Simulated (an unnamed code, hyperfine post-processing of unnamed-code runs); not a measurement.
# A contact shift by hand: 73Ge in MnGeO3

A spin-polarised calculation (DFT, r2SCAN, plane-wave PAW, default files (PAW set soft_2), collinear spin, scalar-relativistic; the unnamed code) with all Mn moments parallel (S = 2.5 each) puts a spin density ρ↑ − ρ↓ of 2.816 e/Å³, counted along the moments, at one Ge nucleus (10 Mn through links of 88° (3), 119 to 125° (6) and 140° (3)). Take g = 2, spin-only moments and Θ = 0 K (a pure Curie law); γ/2π of 73Ge is -1.4897 MHz/T.

**Task.** Find the contact field, the hyperfine constant and the contact shift at 320 K and 270 K, supposing that the crystal is a paramagnet with these local moments at both.

1. A spin density ρ_s carries a moment density μB ρ_s, and the contact field is B_c = (2μ₀/3) μB ρ_s. For 1 e/Å³ that is 7.769 T, so B_c = 21.88 T.

2. With H = A S·I summed over the ions, A = γB_c/(2πS) = -1.4897 × 21.88 / 2.5 = -13.0 MHz.

3. In a field B0 the paramagnet reaches only a fraction of saturation, M/M_sat = g μB (S + 1) B0 / [3 k_B (T − Θ)]. At 320 K this is 4.8979e-03 per tesla, or 1.15 % at 2.35 T.

4. The shift is that fraction of B_c over B0, so B0 drops out: δ = 21.88 × 4.8979e-03 × 10⁶ = 107000 ppm at 320 K.

5. At 270 K it scales by (320 − Θ)/(270 − Θ) = 1.185, to 127000 ppm.

6. The sign says that the spin at the nucleus is parallel to the Mn moments, as where half-filled orbitals delocalise onto the site. Over this level and the 2 others of the session's ladder with the same moment and an open gap (any hybrids aside), the field runs from 19.7 to 27.1 T. Spin flips in this cell gave a rough Θ of -317 K, not relied on, which would scale the first shift by 0.50. Orbital and pseudocontact parts are not included.

Run time: 31 s on 4 threads of Arm Neoverse V1, shared host (unnamed code, SCF and fields at the nuclei, r2SCAN, spin-polarised, MnGeO3, 10 atoms, k-mesh 6×6×6, cutoff 500 eV).

[Hosts, paths, dates, database ids (printed as entryN), source tags and the programs' standing remarks are cut or masked in the printed files.]
